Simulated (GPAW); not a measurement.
# Magnetic state of GdZn2 from several starts

Wanted: the moments of GdZn2 and the energy of each order that was tried.

Program: GPAW 26.7.0. Level of theory: PBE with U = 6 eV on Gd f; plane waves with GPAW's PAW setups, scalar-relativistic. Results are calculated unless marked as measured.

Report form: the programs' logs are mostly left out.

## Step 1: Set-up

It takes space group Imma (No. 74, orthorhombic). The conventional cell has a = 4.465 Å, b = 7.129 Å, c = 7.591 Å, α = 90.00°, β = 90.00°, γ = 90.00°. Nearest to Gd lie 12 Zn at 3.06 to 3.23 Å. Nearest to Zn lie 4 Zn at 2.58 to 2.91 Å and 6 Gd at 3.06 to 3.23 Å. Farther neighbours are not listed.

Coordinates:

```
Gd Zn
1.0
    -2.23273    3.56465    3.79564
     2.23273   -3.56465    3.79564
     2.23273    3.56465   -3.79564
Gd Zn
2 4
Direct
  0.21751 0.46751 0.75000
  0.78249 0.53249 0.25000
  0.38030 0.83457 0.54573
  0.61970 0.16543 0.45427
  0.21116 0.16543 0.04573
  0.78884 0.83457 0.95427
```

The cell comes from a database of computed structures and need not be the stable phase.

## Step 2: Order 1, typed as ferro ++

The parallel start comes first: it fits the smallest cell, keeps the most symmetry and shows whether parallel moments form. A Hubbard term is added for the open shell, at a value in common use.

File order1.py:

```python
import json
import numpy as np
from ase import Atoms
from ase.parallel import paropen, parprint
from gpaw import GPAW

atoms = Atoms(['Gd', 'Gd', 'Zn', 'Zn', 'Zn', 'Zn'],
    cell=[[-2.23272912, 3.56464633, 3.79564344],
         [2.23272912, -3.56464633, 3.79564344],
         [2.23272912, 3.56464633, -3.79564344]],
    scaled_positions=[[0.21750602, 0.46750602, 0.75],
         [0.78249398, 0.53249398, 0.25],
         [0.38030185, 0.83457014, 0.54573172],
         [0.61969815, 0.16542986, 0.45426828],
         [0.21116158, 0.16542986, 0.04573172],
         [0.78883842, 0.83457014, 0.95426828]],
    pbc=True,
    magmoms=[7.0, 7.0, 0.0, 0.0, 0.0, 0.0])
atoms.calc = GPAW(mode={'name': 'pw', 'ecut': 700},
    xc='PBE',
    kpts={'size': (8, 8, 8), 'gamma': True},
    occupations={'name': 'fermi-dirac', 'width': 0.05},
    convergence={'density': 1e-05, 'energy': 1e-05},
    maxiter=200,
    setups={'Gd': ':f,6.0'},
    symmetry={'tolerance': 1e-4},
    txt='order1.txt')
e = atoms.get_potential_energy(force_consistent=True)
res = {'free_energy': e, 'energy_sigma0': atoms.get_potential_energy(), 'fermi_energy': atoms.calc.get_fermi_level()}
res['moments'] = atoms.get_magnetic_moments().tolist()
res['total'] = atoms.get_magnetic_moment()
parprint('site moments (muB):', np.round(res['moments'], 3))
parprint(f"total moment: {res['total']:.3f} muB")
parprint(f'free energy: {e:.6f} eV')
atoms.calc.write('order1.gpw')
with paropen('results.json', 'w') as f:
    json.dump(res, f)
```

Command:

```
> OMP_NUM_THREADS=1 mpirun -n 4 gpaw python order1.py > order1.log
```

It took 23 min on 4 MPI ranks of Intel Xeon Platinum 8259CL at 2.50GHz (Skylake/Cascade Lake), shared host; peak memory 3 GiB.

Spin moment in the augmentation sphere by atom:

```tsv
atom	spin moment in the augmentation sphere (μB)
Gd1	7.06
Gd2	7.06
Zn3	0.02
Zn4	0.02
Zn5	0.02
Zn6	0.02
```

Read from the output:

```
magnetization : 15.23 μB
final state   : ferromagnetic
```

After 18 cycles the largest moment stands at 7.06 μB.

## Step 3: Run 2 (antiferro +-)

Reversing part of the moments tests the sign of the couplings between them.

order2.py is the script of step 2 with these lines changed:

```diff
@@ -17,3 +17,3 @@
     pbc=True,
-    magmoms=[7.0, 7.0, 0.0, 0.0, 0.0, 0.0])
+    magmoms=[7.0, -7.0, 0.0, 0.0, 0.0, 0.0])
 atoms.calc = GPAW(mode={'name': 'pw', 'ecut': 700},
@@ -26,3 +26,3 @@
     symmetry={'tolerance': 1e-4},
-    txt='order1.txt')
+    txt='order2.txt')
 e = atoms.get_potential_energy(force_consistent=True)
@@ -34,3 +34,3 @@
 parprint(f'free energy: {e:.6f} eV')
-atoms.calc.write('order1.gpw')
+atoms.calc.write('order2.gpw')
 with paropen('results.json', 'w') as f:
```

Command:

```
> OMP_NUM_THREADS=1 mpirun -n 4 gpaw python order2.py > order2.log
```

Elapsed: 28 min, on 4 MPI ranks; peak memory 2.8 GiB; 1.9 h of CPU time.

Spin moment in the augmentation sphere by atom:

```tsv
atom	spin moment in the augmentation sphere (μB)
Gd1	7.02
Gd2	-7.02
Zn3	-0.01
Zn4	0.01
Zn5	0.01
Zn6	-0.01
```

This step gave:

```yaml
magnetization: 0 μB
final_state: antiferromagnetic
```

It lies 16.7 meV a seeded atom over the first start, and its largest moment is 7.02 μB against 7.06 μB.

## Step 4: Run 3 (no spin polarisation)

This run holds no moments, which gives a state to set the others against.

nospin.py is the script of step 3 with these lines changed:

```diff
@@ -16,4 +16,3 @@
          [0.78883842, 0.83457014, 0.95426828]],
-    pbc=True,
-    magmoms=[7.0, -7.0, 0.0, 0.0, 0.0, 0.0])
+    pbc=True)
 atoms.calc = GPAW(mode={'name': 'pw', 'ecut': 700},
@@ -26,11 +25,7 @@
     symmetry={'tolerance': 1e-4},
-    txt='order2.txt')
+    txt='nospin.txt')
 e = atoms.get_potential_energy(force_consistent=True)
 res = {'free_energy': e, 'energy_sigma0': atoms.get_potential_energy(), 'fermi_energy': atoms.calc.get_fermi_level()}
-res['moments'] = atoms.get_magnetic_moments().tolist()
-res['total'] = atoms.get_magnetic_moment()
-parprint('site moments (muB):', np.round(res['moments'], 3))
-parprint(f"total moment: {res['total']:.3f} muB")
 parprint(f'free energy: {e:.6f} eV')
-atoms.calc.write('order2.gpw')
+atoms.calc.write('nospin.gpw')
 with paropen('results.json', 'w') as f:
```

Command:

```
> OMP_NUM_THREADS=1 mpirun -n 4 gpaw python nospin.py > nospin.log
```

Wall time 26 min (4 MPI ranks); peak memory 1.9 GiB.

Numbers from this step:

- final state: non-magnetic (no spin polarisation)

It lies 11485 meV a seeded atom over the first start.

## Step 5: Energies of the orders

These are free energies at a smearing of 0.05 eV, so its entropy term is in the differences. They are divided by the number of seeded atoms, so that cells of unlike size compare.

Orders:

```tsv
start	final state	typed order kept	energy over the lowest (meV a seeded atom)	largest site moment (μB)	net moment (μB a primitive cell)	mesh matched	CPU time (s)
ferro ++	ferromagnetic	yes	0	7.06	15.23	yes	5450
antiferro +-	antiferromagnetic	yes	16.74	7.019	0	yes	6792
no spin polarisation	non-magnetic	-	11486	0	0	yes	6323
```

## Step 6: Results

```
lowest state found                      : ferromagnetic (typed ferro ++)
largest site moment                     : 7.06 μB
next state                              : antiferromagnetic, 16.7 meV a seeded atom higher
run without spin seeds, over the lowest : 11486 meV a seeded atom
```

What this shows: The lowest state found is ferromagnetic, reached from the start ferro ++, with moments up to 7.06 μB. The next state costs 17 meV a seeded atom. Under a U a spinless open shell is left with part-filled orbitals, which the U penalises, so its energy is no clean measure of what the moments gain. This is the lowest of 3 finished starts, no proof of the ground state. The f shell is half filled, so the spin-only picture is fair.

[Logs and program files are shortened in this print: banners, set-up blocks, solver, clock and traceback lines can be left out without a mark of their own.]

[Logs are printed without paths, hosts, clocks, repeated set-up lines and the standing remarks that a program may print on its own settings, such as how far it seeks lower states.]

[Hosts, paths, dates, database ids (printed as entryN), source tags and the programs' standing remarks are cut or masked in the printed files.]

[Where a cell is said to come from a database of computed structures, the database is the Materials Project.]
